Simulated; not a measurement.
# SiO2 (Fddd): G0W0 levels on several kinds of atomic data

How far do the atomic datasets move the G0W0 levels of SiO2 (Fddd)?

Calculated with an electronic-structure code; G0W0 on LDA, plane waves, several kinds of atomic data.

This is a report of a sequence of runs, with most program output left out.

## 1. Set-up

The structure is orthorhombic, space group Fddd (No. 70). Conventional cell: a = 4.719 Å, b = 9.433 Å, c = 14.726 Å, α = 90.00°, β = 90.00°, γ = 90.00°. Nearest to Si lie 4 O at 1.60 to 1.62 Å. Nearest to O lie 2 Si at 1.60 Å. Nearest to O lie 2 Si at 1.62 Å. Farther neighbours and most contacts between anions are not listed.

The cell and positions are those that the Materials Project relaxed with its own functionals (PBE, PBE+U or r2SCAN), kept fixed.

## 2. PAW set soft_1 data

Now the one-shot GW correction: screening in the RPA, then the self-energy of the levels asked for. This step takes PAW set soft_1 files.

This step: G0W0 on LDA, plane waves, PAW; PAW set soft_1.

Input file input.yaml:

```yaml
crystal:
  lattice:
    - [0.0, 4.71625711, 7.3627753715]
    - [2.3595806657, 0.0, 7.3627753715]
    - [2.3595806657, 4.71625711, 0.0]
  atoms:
    - { symbol: Si, position: [0.56323108, 0.56323108, 0.93676892] }
    - { symbol: Si, position: [0.31323108, 0.31323108, 0.68676892] }
    - { symbol: Si, position: [0.68676892, 0.68676892, 0.31323108] }
    - { symbol: Si, position: [0.93676892, 0.93676892, 0.56323108] }
    - { symbol: O, position: [0.625, 0.125, 0.625] }
    - { symbol: O, position: [0.625, 0.625, 0.125] }
    - { symbol: O, position: [0.625, 0.625, 0.625] }
    - { symbol: O, position: [0.125, 0.625, 0.625] }
    - { symbol: O, position: [0.1865604, 0.8134396, 0.1865604] }
    - { symbol: O, position: [0.8134396, 0.1865604, 0.8134396] }
    - { symbol: O, position: [0.4365604, 0.0634396, 0.4365604] }
    - { symbol: O, position: [0.0634396, 0.4365604, 0.0634396] }
kpoints:
  mp_grid: { grid: [2, 2, 2] }
hamiltonian:
  xc: lda
  pseudopotentials: { kind: paw, paw: { folder: soft_1 }, xc_functional: pbe }
scf:
  occupations: { method: fixed }
gw:
  n_empty_bands: 683
  ecut_chi: 150.0
  qp_bands: [v6, c3]
  qp_kpoints: [[0, 0, 0]]
  screening: { model: contour_deformation }
```

Command:

```
$ dft run input.yaml --threads 2 --pin off --max-ram 92160MiB --backend cuda --events-out ev --progress --plain --runs-dir out --devices 1 --max-vram 13GiB
```

The job ended after 15 s (1 × NVIDIA H100 80GB HBM3 (shared by 6 runs) with 2 threads of AMD EPYC 7R13 (Zen 3), shared host; peak memory 1.5 GiB).

Numbers from this step:

| Item | Value |
| --- | --- |
| bands summed | 715 |
| RPA ε∞ on this mesh (eigenvalues) | 2.306, 2.318, 2.341 |
| plane waves in the screening matrix | 699 |
| q-points in the mesh | 8 |
| least direct G0W0 gap on the computed points | 8.677 eV |

## 3. Hard PAW data

This step: G0W0 on LDA, plane waves, PAW.

Edit input.yaml of step 2 so:

```diff
@@ -22,3 +22,3 @@
   xc: lda
-  pseudopotentials: { kind: paw, paw: { folder: soft_1 }, xc_functional: pbe }
+  pseudopotentials: { kind: paw, source: dft }
 scf:
```

The job ended after 20 s (1 × NVIDIA H100 80GB HBM3 (shared by 6 runs) with 2 threads; peak memory 2.3 GiB).

Numbers from this step:

```yaml
bands_summed: 715
rpa_eps_infinity_on_this_mesh_eigenvalues: 2.304, 2.316, 2.338
plane_waves_in_the_screening_matrix: 699
q_points_in_the_mesh: 8
least_direct_g0w0_gap_on_the_computed_points: 8.726 eV
```

## 4. Norm-conserving data

This step: G0W0 on LDA, plane waves, norm-conserving pseudopotentials.

Edit input.yaml of step 3 so:

```diff
@@ -22,3 +22,3 @@
   xc: lda
-  pseudopotentials: { kind: paw, source: dft }
+  pseudopotentials: { kind: nc }
 scf:
```

Run time: 24 s. Hardware: 1 × NVIDIA H100 80GB HBM3 (shared by 6 runs) with 2 threads; peak memory 2.5 GiB.

This step gave:

| Quantity | Value |
| --- | --- |
| bands summed | 715 |
| RPA ε∞ on this mesh (eigenvalues) | 2.294, 2.307, 2.328 |
| plane waves in the screening matrix | 699 |
| least direct G0W0 gap on the computed points | 8.779 eV |

## 5. All-electron data

This step: G0W0 on LDA, plane waves, all-electron datasets made for the crystal.

Edit input.yaml of step 4 so:

```diff
@@ -22,3 +22,3 @@
   xc: lda
-  pseudopotentials: { kind: nc }
+  pseudopotentials: { kind: all_electron }
 scf:
```

The job ended after 52 s (1 × NVIDIA H100 80GB HBM3 (shared by 6 runs) with 2 threads; peak memory 6.7 GiB; 68 s of CPU time).

Numbers from this step:

```yaml
bands_summed: 743
rpa_eps_infinity_on_this_mesh_eigenvalues: 2.316, 2.330, 2.353
plane_waves_in_the_screening_matrix: 699
least_direct_g0w0_gap_on_the_computed_points: 8.686 eV
```

## 6. The levels at Γ

LDA levels at Γ, in eV from the top filled level at Γ, which need not be the valence top:

| band | PAW set soft_1 | hard PAW | norm-conserving | all-electron |
| --- | --- | --- | --- | --- |
| v6 | -1.183 | -1.184 | -1.184 | -1.184 |
| v5 | -0.777 | -0.779 | -0.778 | -0.780 |
| v4 | -0.640 | -0.642 | -0.647 | -0.641 |
| v3 | -0.438 | -0.439 | -0.438 | -0.438 |
| v2 | -0.036 | -0.036 | -0.039 | -0.035 |
| v1 | 0.000 | 0.000 | 0.000 | 0.000 |
| c1 | 5.533 | 5.536 | 5.578 | 5.538 |
| c2 | 8.065 | 8.057 | 8.084 | 8.058 |
| c3 | 8.116 | 8.107 | 8.129 | 8.107 |

G0W0 levels at Γ, in eV from the top filled level at Γ, which need not be the valence top:

| band | PAW set soft_1 | hard PAW | norm-conserving | all-electron |
| --- | --- | --- | --- | --- |
| v6 | -1.319 | -1.310 | -1.317 | -1.321 |
| v5 | -0.863 | -0.856 | -0.859 | -0.866 |
| v4 | -0.699 | -0.693 | -0.704 | -0.701 |
| v3 | -0.487 | -0.486 | -0.484 | -0.487 |
| v2 | -0.019 | -0.020 | -0.022 | -0.020 |
| v1 | 0.000 | 0.000 | 0.000 | 0.000 |
| c1 | 8.677 | 8.726 | 8.779 | 8.686 |
| c2 | 11.550 | 11.595 | 11.625 | 11.515 |
| c3 | 11.575 | 11.622 | 11.643 | 11.538 |

Times are wall times on 1 × NVIDIA H100 80GB HBM3 (shared by 6 runs) with 2 threads of AMD EPYC 7R13 (Zen 3), shared host, good to a factor of about two.

| data | cutoff (eV) | plane waves | electrons | time | host memory (GiB) |
| --- | --- | --- | --- | --- | --- |
| PAW set soft_1 | 420 | 3169 | 64.0 | 15 s | 1.5 |
| hard PAW | 930 | 10581 | 64.0 | 20 s | 2.3 |
| norm-conserving | 1143 | 14363 | 64.0 | 24 s | 2.5 |
| all-electron | 2640 | 50529 | 120.0 | 52 s | 6.7 |

## 7. What came out

| Property | Result |
| --- | --- |
| PAW set soft_1 | direct gap at Γ 8.68 eV (start 5.53 eV) |
| hard PAW | direct gap at Γ 8.73 eV (start 5.54 eV) |
| norm-conserving | direct gap at Γ 8.78 eV (start 5.58 eV) |
| all-electron | direct gap at Γ 8.69 eV (start 5.54 eV) |
| settings | 2×2×2 mesh, 683 empty bands, screening to 150 eV |

What this shows: Against the all-electron run, the direct G0W0 gap at Γ differs by −0.01 eV (PAW set soft_1), +0.04 eV (hard PAW) and +0.09 eV (norm-conserving), and the starting gap by −0.005, −0.002 and +0.04 eV. The largest difference in any level is +0.11 eV, for c2 on norm-conserving data. All runs share mesh, empty bands and screening cutoff, which are modest; harder data converge more slowly in bands, so part of the differences is basis error.

[Paths, hosts, dates, memory and timing lines, banners, echoed tables and standing remarks are left out of the program output.]

[Logs are printed without paths, hosts, clocks, repeated set-up lines and the standing remarks that a program may print on its own settings, such as how far it seeks lower states.]

[Runs of the session that timed out or met a known fault of the program may be left out.]

[Cells called generated may have been cut or substituted from an entry of the Crystallography Open Database or the Materials Project.]

[Hosts, paths, dates, database ids (printed as entryN), source tags and the programs' standing remarks are cut or masked in the printed files.]
